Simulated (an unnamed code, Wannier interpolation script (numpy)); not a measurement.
# Strain and the Hall conductivities of NbRe, part 2 of 2

Aim: follow the Hall conductivities of NbRe as the cell is strained.

unnamed code; LDA, plane waves, spinors with spin–orbit coupling; Wannier interpolation.

So far, spin Hall conductivity: step 4 (sums over the zone) -215; step 7 (Berry-phase sums) -224.

**8. The state with spin–orbit coupling, the unnamed code**

Level of this step: LDA plane-wave DFT on spinors with spin-orbit coupling, PAW potentials (unnamed code).

The cell is changed (volume strain -0.060, counted from the unstrained cell), and the chain is run anew.

The cell differs from the one that the last finished run ended in (a 2.794 → 2.710 Å, b 2.794 → 2.710 Å, c 4.575 → 4.438 Å).

Input file input.yaml:

```yaml
crystal:
  lattice:
    - [1.56082788, -2.21551223, 0.0]
    - [1.56082788, 2.21551223, 0.0]
    - [0.0, 0.0, 4.43781209]
  atoms:
    - { symbol: Nb, position: [0.0, 0.0, 0.0] }
    - { symbol: Re, position: [0.5, 0.5, 0.5] }
kpoints:
  mp_grid: { grid: [8, 8, 5] }
  band_path:
    path:
      - [0.0, 0.0, 0.0]
      - [-0.5, 0.5, 0.0]
      - [-0.3740799852, 0.6259200148, 0.0]
      - [0.3740799852, 0.3740799852, 0.0]
      - [0.0, 0.0, 0.0]
      - [0.0, 0.0, 0.5]
    npoints: 15
scf:
  occupations: { method: fermi_dirac, width: 0.05 }
  n_extra_bands: 26
  max_iter: 120
hamiltonian:
  xc: lda
magnetization:
  noncollinear: true
  spin_orbit: true
output:
  write_bands: true
  eigenvalues: true
checkpoint:
  write: ck
```

On the command line:

```
$ dft run input.yaml --threads 2 --pin off --max-ram 5120MiB --backend cpu --events-out ev --progress --plain --runs-dir out
```

Numbers of over 12 decimals in the logs are rounded to 6 here.

Log:

```text
[...]
Crystal: 2 atoms, lattice volume = 30.692 Å³
Basis set: ecut = 420 eV, 609 PW (Γ)
Bands: 54, of which v1, the nominal top of the filled ones, is band 28 counted from 1 (27 counted from 0)
Symmetry: 8 space group operations + 8 with time reversal
[...]
k-points: 63 of 320
Projection manifold: j_resolved (fully-relativistic pseudo-atomic orbitals)
[...]
k-point 0: bands = [... 24 lower, 20.9567, 20.9567, 21.3713, 21.3713, 23.5541, 23.5541, 23.7302, 23.7302, ... 22 higher]
  k-point 1: bands = [... 24 lower, 21.0602, 21.0602, 21.4024, 21.4024, 22.3985, 22.3985, 23.4155, 23.4155, ... 22 higher]
  k-point 2: bands = [... 24 lower, 20.6951, 20.6951, 21.1887, 21.1887, 22.4370, 22.4370, 22.8450, 22.8450, ... 22 higher]
  k-point 62: bands = [... 24 lower, 20.3848, 20.3848, 21.9844, 21.9844, 23.0310, 23.0310, 23.9491, 23.9491, ... 22 higher]
[key lines of the parts left out:]
SCF converged after 8 iterations
Magnetization: |M| = 0.0000 μB,  M = (+0.0000, +0.0000, +0.0000) μB
Free energy (F): -15077.346326 eV
Fermi energy:    22.336386 eV
```

It took 14 s on 2 threads of Arm Neoverse V2, shared host; peak memory 0.51 GiB; 28 s of CPU time.

Numbers from this step:

```yaml
fermi_energy: 22.34 eV
```

The run, held to time reversal, converged; its Fermi energy lies at 22.34 eV on this program's zero.

**9. Wannier functions**

The Wannier step is made anew for this run.

Trial orbitals: Nb 5s, Nb 5p, Nb 4d, Re 6s, Re 6p and Re 5d (36 spinor functions). The windows are counted from the Fermi energy of the run before: outer to 40.3 eV above it, frozen to 3.0 eV.

input.yaml, the sections that differ from step 8:

```yaml
kpoints:
  mp_grid: { grid: [8, 8, 5] }
checkpoint:
  read: ck
output:
  wannier:
    kmesh: [5, 5, 3]
    projections:
      - { species: Nb, l: s, shell: 5 }
      - { species: Nb, l: p, shell: 5 }
      - { species: Nb, l: d, shell: 4 }
      - { species: Re, l: s, shell: 6 }
      - { species: Re, l: p, shell: 6 }
      - { species: Re, l: d, shell: 5 }
    seedname: w
    disentanglement: { window: [13.34, 62.62], frozen_window: [13.34, 25.34] }
# crystal, scf, hamiltonian, magnetization: as in step 8
```

Log:

```text
[...]
Crystal: 2 atoms, lattice volume = 30.692 Å³
Basis set: ecut = 420 eV, 609 PW (Γ)
Bands: 54, of which v1, the nominal top of the filled ones, is band 28 counted from 1 (27 counted from 0)
Symmetry: 8 space group operations + 8 with time reversal
[...]
k-points: 63 of 320
Projection manifold: j_resolved (fully-relativistic pseudo-atomic orbitals)
[...]
k-point 0: bands = [... 24 lower, 20.9567, 20.9567, 21.3713, 21.3713, 23.5540, 23.5540, 23.7302, 23.7302, ... 22 higher]
  k-point 1: bands = [... 24 lower, 21.0602, 21.0602, 21.4024, 21.4024, 22.3985, 22.3985, 23.4155, 23.4155, ... 22 higher]
  k-point 2: bands = [... 24 lower, 20.6952, 20.6952, 21.1887, 21.1887, 22.4370, 22.4370, 22.8449, 22.8449, ... 22 higher]
  k-point 62: bands = [... 24 lower, 20.3848, 20.3848, 21.9844, 21.9844, 23.0310, 23.0310, 23.9491, 23.9491, ... 22 higher]
[key lines of the parts left out:]
SCF converged after 2 iterations
Magnetization: |M| = 0.0000 μB,  M = (+0.0000, +0.0000, +0.0000) μB
Free energy (F): -15077.346326 eV
Fermi energy:    22.336397 eV
```

It took 37 s on 2 threads; peak memory 0.76 GiB; 70 s of CPU time.

The run wrote the overlaps, projections and energies for the next step.

**10. Berry-phase sums**

The script again builds its own model from the overlaps and sums it.

Input file berry.in:

```
seed = w
model = projections
fermi_energy = 22.33639
temperature = 300
threads = 2
electrons = 12
meshes = 15 15 9  30 30 18  50 50 30
reduce_mesh = true
outer_window = 13.34 62.52
frozen_window = 13.34 25.34
subspace_iterations = 15
spread_steps = 150
start = atomic
broadening = 0.2
bands_file = bands.tsv
path = 0 0 0  -0.5 0.5 0  -0.37407999 0.62592001 0  0.37407999 0.37407999 0  0 0 0  0 0 0.5
check_window = 1.5
```

On the command line:

```
$ python berry.py berry.in
```

Log:

```text
Wannier interpolation of Berry-phase quantities

 bands 88, functions 36, k-points 75 (5 5 3), neighbours 8
 states in the outer window: 66 to 70; frozen: 16 to 20
 subspace: Omega_I = 33.0859 A^2 after 15 iterations; least singular value of the projections 3.23e-02; spread descent 150 steps; share on the trial orbitals 0.9850
 total spread 39.5564 A^2
   n      centre (A)                     spread (A^2)
   1   -0.8468   -0.0022    0.0008     1.2260
   2    0.8475    0.0017   -0.0009     1.2255
   3    0.0000    0.6102    0.6117     1.2070
   4   -0.0005   -0.6088   -0.6120     1.2055
   5    0.8477   -0.0012    0.0006     1.2288
   6   -0.8477    0.0019   -0.0006     1.2291
[...]
sums are averaged over 16 operations of the point group (8 with time reversal)
 Fermi level of the model for 12 electrons at 300 K: 22.3651 eV (+29 meV from the typed one)

 bands on the path within 1.5 eV of the Fermi level: miss against the run's own, r.m.s. 34.9 meV, largest 165 meV (786 levels)
 model ready after 21 s

 anomalous Hall conductivity at the Fermi level (S/cm)
   mesh            T = 0: yz          zx          xy    |  T: yz          zx          xy       seconds   points summed
   15   15    9          0.0         0.0         0.0  |         0.0         0.0         0.0       2.9      2025
   30   30   18          0.0         0.0         0.0  |         0.0         0.0         0.0       6.0      3900
   50   50   30          0.0         0.0         0.0  |         0.0         0.0         0.0      17.9     13950
 mesh 15 15 9: spin Hall z:xy x:yz y:zx    -184.5    -397.3    -336.4; orbital    4854.2    4129.1    5921.8; Nernst   0.000   0.000   0.000
 mesh 30 30 18: spin Hall z:xy x:yz y:zx    -177.5    -375.3    -312.1; orbital    4843.7    4038.4    5903.8; Nernst   0.000   0.000   0.000
 mesh 50 50 30: spin Hall z:xy x:yz y:zx    -176.8    -366.7    -293.5; orbital    4847.4    4032.4    5932.8; Nernst   0.000   0.000   0.000
 largest part removed by the averaging on the shifted mesh 15 15 9 (noise of model and mesh): ahc 4, shc 50, ohc 148

 at the Fermi level, T = 300 K: states below 12.003, density of states 1.106 /eV a cell
[...]
plasma energies xx yy zz (eV):    7.233    7.452    7.911
[...]
spin Hall conductivity ((hbar/e) S/cm); rows current, columns field
   x         0.0        0.0        0.0
             0.0        0.0     -366.7
             0.0      325.2        0.0
   y         0.0        0.0      378.6
             0.0        0.0        0.0
          -293.5        0.0        0.0
   z         0.0     -176.8        0.0
           259.1        0.0        0.0
             0.0        0.0        0.0
 orbital (atom-centred) Hall conductivity ((hbar/e) S/cm); rows current, columns field
   x         0.0        0.0        0.0
             0.0        0.0     4032.4
             0.0    -5814.5        0.0
   y         0.0        0.0    -5177.5
             0.0        0.0        0.0
          5932.8        0.0        0.0
   z         0.0     4847.4        0.0
         -5351.1        0.0        0.0
             0.0        0.0        0.0
[...]
done after 47 s
```

Wall time 48 s (2 threads); peak memory 0.43 GiB; 77 s of CPU time.

Counting electrons on the dense mesh moves the Fermi energy by +29 meV from the typed one; the mesh and smearing of the self-consistent run and the miss of the model all enter. All sums of the script use the moved value.

The model follows the run's bands within 1.5 eV of the Fermi energy to 35 meV r.m.s. and 165 meV at worst, inside the 50 and 400 meV that were set as limits.

On the meshes from coarse to fine the spin Hall component z:xy at 300 K reads -184, -178 and -177 (hbar/e) S/cm. The last step changes it by under 1 %, so at the Fermi energy the sum has settled for this model.

**11. Side by side**

| run | spin Hall conductivity ((hbar/e) S/cm) | miss along the path near the Fermi energy, r.m.s. (eV) | core-minutes |
| --- | --- | --- | --- |
| unstrained | -215 | 0.0316 | 3.8 |
| volume strain +0.030 | -224 | 0.0303 | 3.2 |
| volume strain -0.060 | -177 | 0.0349 | 3.3 |

The runs together, line y:zx. The spin Hall conductivity, y:zx by shift of the Fermi energy, zero at the neutral filling; values in (hbar/e) S/cm:

| shift of the Fermi energy (eV) | unstrained | volume strain +0.030 | volume strain -0.060 |
| --- | --- | --- | --- |
| -1.50 | -217 | -168 | -488 |
| -1.40 | -485 | -352 | -492 |
| -1.35 | -539 | -486 | -481 |
| -1.25 | -515 | -552 | -564 |
| -1.20 | -511 | -527 | -636 |
| -1.10 | -625 | -552 | -752 |
| -1.00 | -741 | -697 | -796 |
| -0.95 | -769 | -754 | -818 |
| -0.85 | -787 | -781 | -748 |
| -0.75 | -720 | -746 | -473 |
| -0.70 | -608 | -665 | -367 |
| -0.60 | -466 | -484 | -267 |
| -0.55 | -418 | -421 | -241 |
| -0.45 | -299 | -322 | -225 |
| -0.35 | -286 | -324 | -256 |
| -0.30 | -300 | -315 | -271 |
| -0.20 | -311 | -323 | -288 |
| -0.10 | -307 | -311 | -295 |
| -0.05 | -299 | -310 | -293 |
| 0.00 | -294 | -305 | -294 |
| 0.05 | -296 | -301 | -297 |
| 0.10 | -300 | -301 | -304 |
| 0.20 | -322 | -319 | -330 |
| 0.30 | -360 | -357 | -388 |
| 0.35 | -367 | -359 | -378 |
| 0.45 | -293 | -285 | -325 |
| 0.55 | -221 | -202 | -247 |
| 0.60 | -189 | -172 | -214 |
| 0.70 | -123 | -104 | -147 |
| 0.75 | -93.7 | -74.3 | -124 |
| 0.85 | -35.5 | -9.7 | -79.3 |
| 0.95 | 40.4 | 92.7 | -33.5 |
| 1.00 | 101 | 170 | 1.7 |
| 1.10 | 293 | 385 | 104 |
| 1.20 | 484 | 535 | 314 |
| 1.25 | 535 | 560 | 418 |
| 1.35 | 522 | 518 | 531 |
| 1.40 | 503 | 494 | 514 |
| 1.50 | 496 | 503 | 480 |

The three components z:xy, x:yz and y:zx, in (ħ/e) S/cm:

| run | z:xy | x:yz | y:zx |
| --- | --- | --- | --- |
| unstrained | -215 | -382 | -294 |
| volume strain +0.030 | -224 | -395 | -305 |
| volume strain -0.060 | -177 | -367 | -294 |

**12. What came out**

| Item | Value |
| --- | --- |
| spin Hall conductivity z:xy, unstrained | -215 (hbar/e) S/cm |
| spin Hall conductivity z:xy, volume strain +0.030 | -224 (hbar/e) S/cm |
| spin Hall conductivity z:xy, volume strain -0.060 | -177 (hbar/e) S/cm |

**Reading.** The component that moves most, z:xy, spans -224 to -177 (ħ/e) S/cm over the 3 runs whose values stand. Atoms moved with the cell and were not relaxed. The key l_leaves_out is set in some of the runs alone, so the orbital Hall values in their logs rest on different operators. Some of the Wannier steps also ran the program's own minimisation, which adds to their cost and isn't used in the sums. Only the intrinsic part is computed; wherever there are carriers, scattering adds side-jump and skew parts of either sign. The cell comes from a database of computed structures and need not be a phase that has been made.

[Logs and program files are shortened in this print: banners, set-up blocks, solver, clock and traceback lines can be left out without a mark of their own.]

[Logs are printed without paths, hosts, clocks, repeated set-up lines and the standing remarks that a program may print on its own settings, such as how far it seeks lower states.]

[Hosts, paths, dates, database ids (printed as entryN), source tags and the programs' standing remarks are cut or masked in the printed files.]

[Where a cell is said to come from a database of computed structures, the database is the Materials Project.]

[Lattice constants of own cells that a recipe calls measured were typed without a cited source.]
